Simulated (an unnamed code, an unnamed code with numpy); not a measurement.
# AgI: photoexcited carriers and the lattice, part 3 of 3

Wanted: the softening of AgI under strong photoexcitation. The cell was relaxed beforehand at this level; its volume lies 5.7 % under that of the starting entry.

unnamed code; DFT LDA, scalar-relativistic, plane waves, PAW.

So far. Step 6 (Phonons, excited electrons 0.02 e/cell): On this path the spectrum ends at 140 cm⁻¹ (between K and Γ). No branch goes imaginary on this path. The relaxed cell has a = 6.348 Å (conventional setting).

The database entry behind the starting cell differs from later determinations by our own check (about 0.3 % short), so it need not match the best structure at ambient conditions.

## 8. Phonons, excited electrons 0.08 e/cell

File input.yaml:

```yaml
crystal:
  lattice:
    - [0.0, 3.1740116317, 3.1740116317]
    - [3.1740116317, 0.0, 3.1740116317]
    - [3.1740116317, 3.1740116317, 0.0]
  atoms:
    - { symbol: Ag, position: [0.0, 0.0, 0.0] }
    - { symbol: I, position: [0.75, 0.75, 0.75] }
kpoints:
  mp_grid: { grid: [10, 10, 10] }
hamiltonian:
  xc: lda
scf:
  occupations: { method: fermi_dirac, width: 0.026, conduction_electrons: 0.08 }
  n_extra_bands: 8
output:
  eigenvalues: true
phonons:
  method: fd
  supercell: [2, 2, 2]
  temperatures: { t_max: 1000, t_step: 50 }
  qpath:
    path:
      - [[0.0, 0.0, 0.0], [-0.5, -0.5, 0.0], [-0.375, -0.375, 0.25]]
      - [[-0.375, 0.0, 0.375], [0.0, 0.0, 0.0], [0.0, 0.0, 0.5], [-0.5, -0.25, 0.25], [-0.5, -0.5, 0.0]]
    npoints: 10
```

The run is started by

```
dft run input.yaml --threads 4 --pin off --max-ram 8192MiB --backend cpu --events-out ev --progress --plain --runs-dir out
```

Numbers of over 12 decimals in the logs are rounded to 6 here.

The program printed:

```text
[...]
Crystal: 2 atoms, lattice volume = 63.952 Å³
Basis set: ecut = 420 eV, 1243 PW (Γ)
Bands: 27, of which v1, the nominal top of the filled ones, is band 18 counted from 1 (17 counted from 0)
Symmetry: 24 space group operations
k-points: 47 of 1000 (time reversal used)
[...]
k-point 9: bands = [... 14 lower, -46.8478, -46.8477, -46.8477, -46.8477, -46.8477, -46.8477, -46.8477, -46.8477, ... 194 higher]
[...]
ASR residual: 2.430e-4 → 0.000e0 eV/Å²; symmetrization residual: 4.222e-5 eV/Å²
  largest component of a force at the reference: 1.3e-17 eV/Å
  ASR residual per site (eV/Å²): 2.43e-4 2.07e-4
  Γ frequencies (cm⁻¹): 0.00 0.00 0.00 121.67 121.67 121.67
[...]
[key lines of the parts left out:]
SCF converged after 2 iterations
Free energy (F): -118513.130383 eV
Fermi energy:    8.557256 (holes 7.257949, electrons 9.856562) eV
```

Wall time 3.4 min (4 threads of Arm Neoverse V1, shared host); peak memory 3.8 GiB.

## 9. Self-consistent run, excited carriers

input.yaml, the sections that differ from step 8:

```yaml
scf:
  occupations: { method: fermi_dirac, width: 0.026, conduction_electrons: 0.2 }
  n_extra_bands: 8
output:
  forces: true
  stress: true
  eigenvalues: true
  populations: true
# crystal, kpoints, hamiltonian: as in step 8
# phonons: removed
```

The program printed:

```text
[...]
Crystal: 2 atoms, lattice volume = 63.952 Å³
Basis set: ecut = 420 eV, 1243 PW (Γ)
Bands: 27, of which v1, the nominal top of the filled ones, is band 18 counted from 1 (17 counted from 0)
Symmetry: 24 space group operations
[...]
k-points: 47 of 1000 (time reversal used)
[...]
k-point 2: bands = [... 14 lower, 3.9629, 5.9344, 7.1258, 7.1258, 9.7033, 12.8186, 13.4322, 13.4322, ... 5 higher]
  k-point 46: bands = [... 14 lower, 4.2328, 4.3034, 5.0068, 5.5468, 12.1182, 12.1344, 14.1670, 14.5175, ... 5 higher]
--- Löwdin populations: 2 sites ---
  site symbol       q [e]
     0     Ag     18.6107
     1      I     17.2230
  spilling = 0.004619 (of n_electrons = 36.000000)
[key lines of the parts left out:]
SCF converged after 8 iterations
Free energy (F): -14813.794499 eV
Fermi energy:    8.612555 (holes 7.027979, electrons 10.197132) eV
P = ⅓ Tr σ = 0.5500 GPa (5.500 kbar)
```

It took 3.4 s on 4 threads; peak memory 0.4 GiB.

## 10. Phonons, excited electrons 0.2 e/cell

input.yaml, the sections that differ from step 9:

```yaml
output:
  eigenvalues: true
phonons:
  method: fd
  supercell: [2, 2, 2]
  temperatures: { t_max: 1000, t_step: 50 }
  qpath:
    path:
      - [[0.0, 0.0, 0.0], [-0.5, -0.5, 0.0], [-0.375, -0.375, 0.25]]
      - [[-0.375, 0.0, 0.375], [0.0, 0.0, 0.0], [0.0, 0.0, 0.5], [-0.5, -0.25, 0.25], [-0.5, -0.5, 0.0]]
    npoints: 10
# crystal, kpoints, hamiltonian, scf: as in step 9
```

The program printed:

```text
[...]
Crystal: 2 atoms, lattice volume = 63.952 Å³
Basis set: ecut = 420 eV, 1243 PW (Γ)
Bands: 27, of which v1, the nominal top of the filled ones, is band 18 counted from 1 (17 counted from 0)
Symmetry: 24 space group operations
k-points: 47 of 1000 (time reversal used)
[...]
k-point 9: bands = [... 14 lower, -46.9652, -46.9652, -46.9652, -46.9652, -46.9652, -46.9651, -46.9651, -46.9651, ... 194 higher]
[...]
ASR residual: 1.409e-4 → 0.000e0 eV/Å²; symmetrization residual: 3.128e-5 eV/Å²
  largest component of a force at the reference: 3.6e-17 eV/Å
  ASR residual per site (eV/Å²): 1.43e-5 1.41e-4
  Γ frequencies (cm⁻¹): 0.00 0.00 0.00 126.70 126.70 126.70
[...]
[key lines of the parts left out:]
SCF converged after 2 iterations
Free energy (F): -118510.355991 eV
Fermi energy:    8.612554 (holes 7.027978, electrons 10.197131) eV
```

Run time: 3.6 min. Hardware: 4 threads; peak memory 3.8 GiB.

## 11. The series

This step: DFT LDA, scalar-relativistic, plane waves, PAW (unnamed code with numpy post-processing).

At the cell of the ground state; adiabatic phonons, no LO-TO term. Series, by row:

```
x electrons a cell held in the conduction bands (e/cell)  carriers (cm^-3)  pressure change (GPa)  gap between the band sets (eV)  Fermi level - valence top (eV)  largest force component (eV/Å)  highest Γ mode (cm⁻¹)  lowest optical Γ mode (cm⁻¹)  lowest mode off Γ (cm⁻¹)
                                                       0                 0                 -0.003                           1.058                               -                               0                  117.7                         117.7                      20.5
                                                    0.02           3.13e20                   0.03                           1.065                               -                               0                    118                           118                      20.8
                                                    0.08           1.25e21                  0.194                           1.088                               -                               0                  121.7                         121.7                      21.2
                                                     0.2           3.13e21                   0.55                           1.132                               -                               0                  126.7                         126.7                      21.1
```

Frequency against x electrons a cell held in the conduction bands:

```
x electrons a cell held in the conduction bands (e/cell)  highest Γ mode (cm⁻¹)  lowest optical Γ mode (cm⁻¹)  lowest mode off Γ (cm⁻¹)
                                                  0.0000                    118                           118                      20.5
                                                  0.0200                    118                           118                      20.8
                                                  0.0800                    122                           122                      21.2
                                                  0.2000                    127                           127                      21.1
```

## 12. What came out

```json
{"x electrons a cell held in the conduction bands (e/cell), first and last": "0 and 0.2", "carriers (cm^-3), first and last": "0 and 3.13e21", "pressure change (GPa), first and last": "-0.003 and 0.55", "gap between the band sets (eV), first and last": "1.058 and 1.132", "highest Γ mode (cm⁻¹), first and last": "117.7 and 126.7", "lowest optical Γ mode (cm⁻¹), first and last": "117.7 and 126.7", "lowest mode off Γ (cm⁻¹), first and last": "20.5 and 21.1"}
```

What this shows: With 0.2 excited electrons a cell the highest zone-centre frequency rises by 7.6 %. The highest zone-centre frequency goes from 118 to 127 cm⁻¹ at the last point. The lowest frequency off the zone centre on the q-mesh stays near 20 cm⁻¹. At the last point the carriers raise the mean pressure on the clamped cell by 0.6 GPa. Frequencies are ranked by size, not followed by pattern, so where modes cross a single mode can soften far more than these figures show. The ions stay at their ground-state places. The gap column is the Kohn–Sham value and leaves out the change in screened exchange among the carriers. Electrons and holes keep separate Fermi levels, as after a light pulse and before recombination. Spin–orbit coupling is left out, which can shift and split bands of the heavier elements.

[Launcher and loader lines and one remark on files are left out of these logs.]

[Logs are printed without paths, hosts, clocks, repeated set-up lines and the standing remarks that a program may print on its own settings, such as how far it seeks lower states.]

[Hosts, paths, dates, database ids (printed as entryN), source tags and the programs' standing remarks are cut or masked in the printed files.]
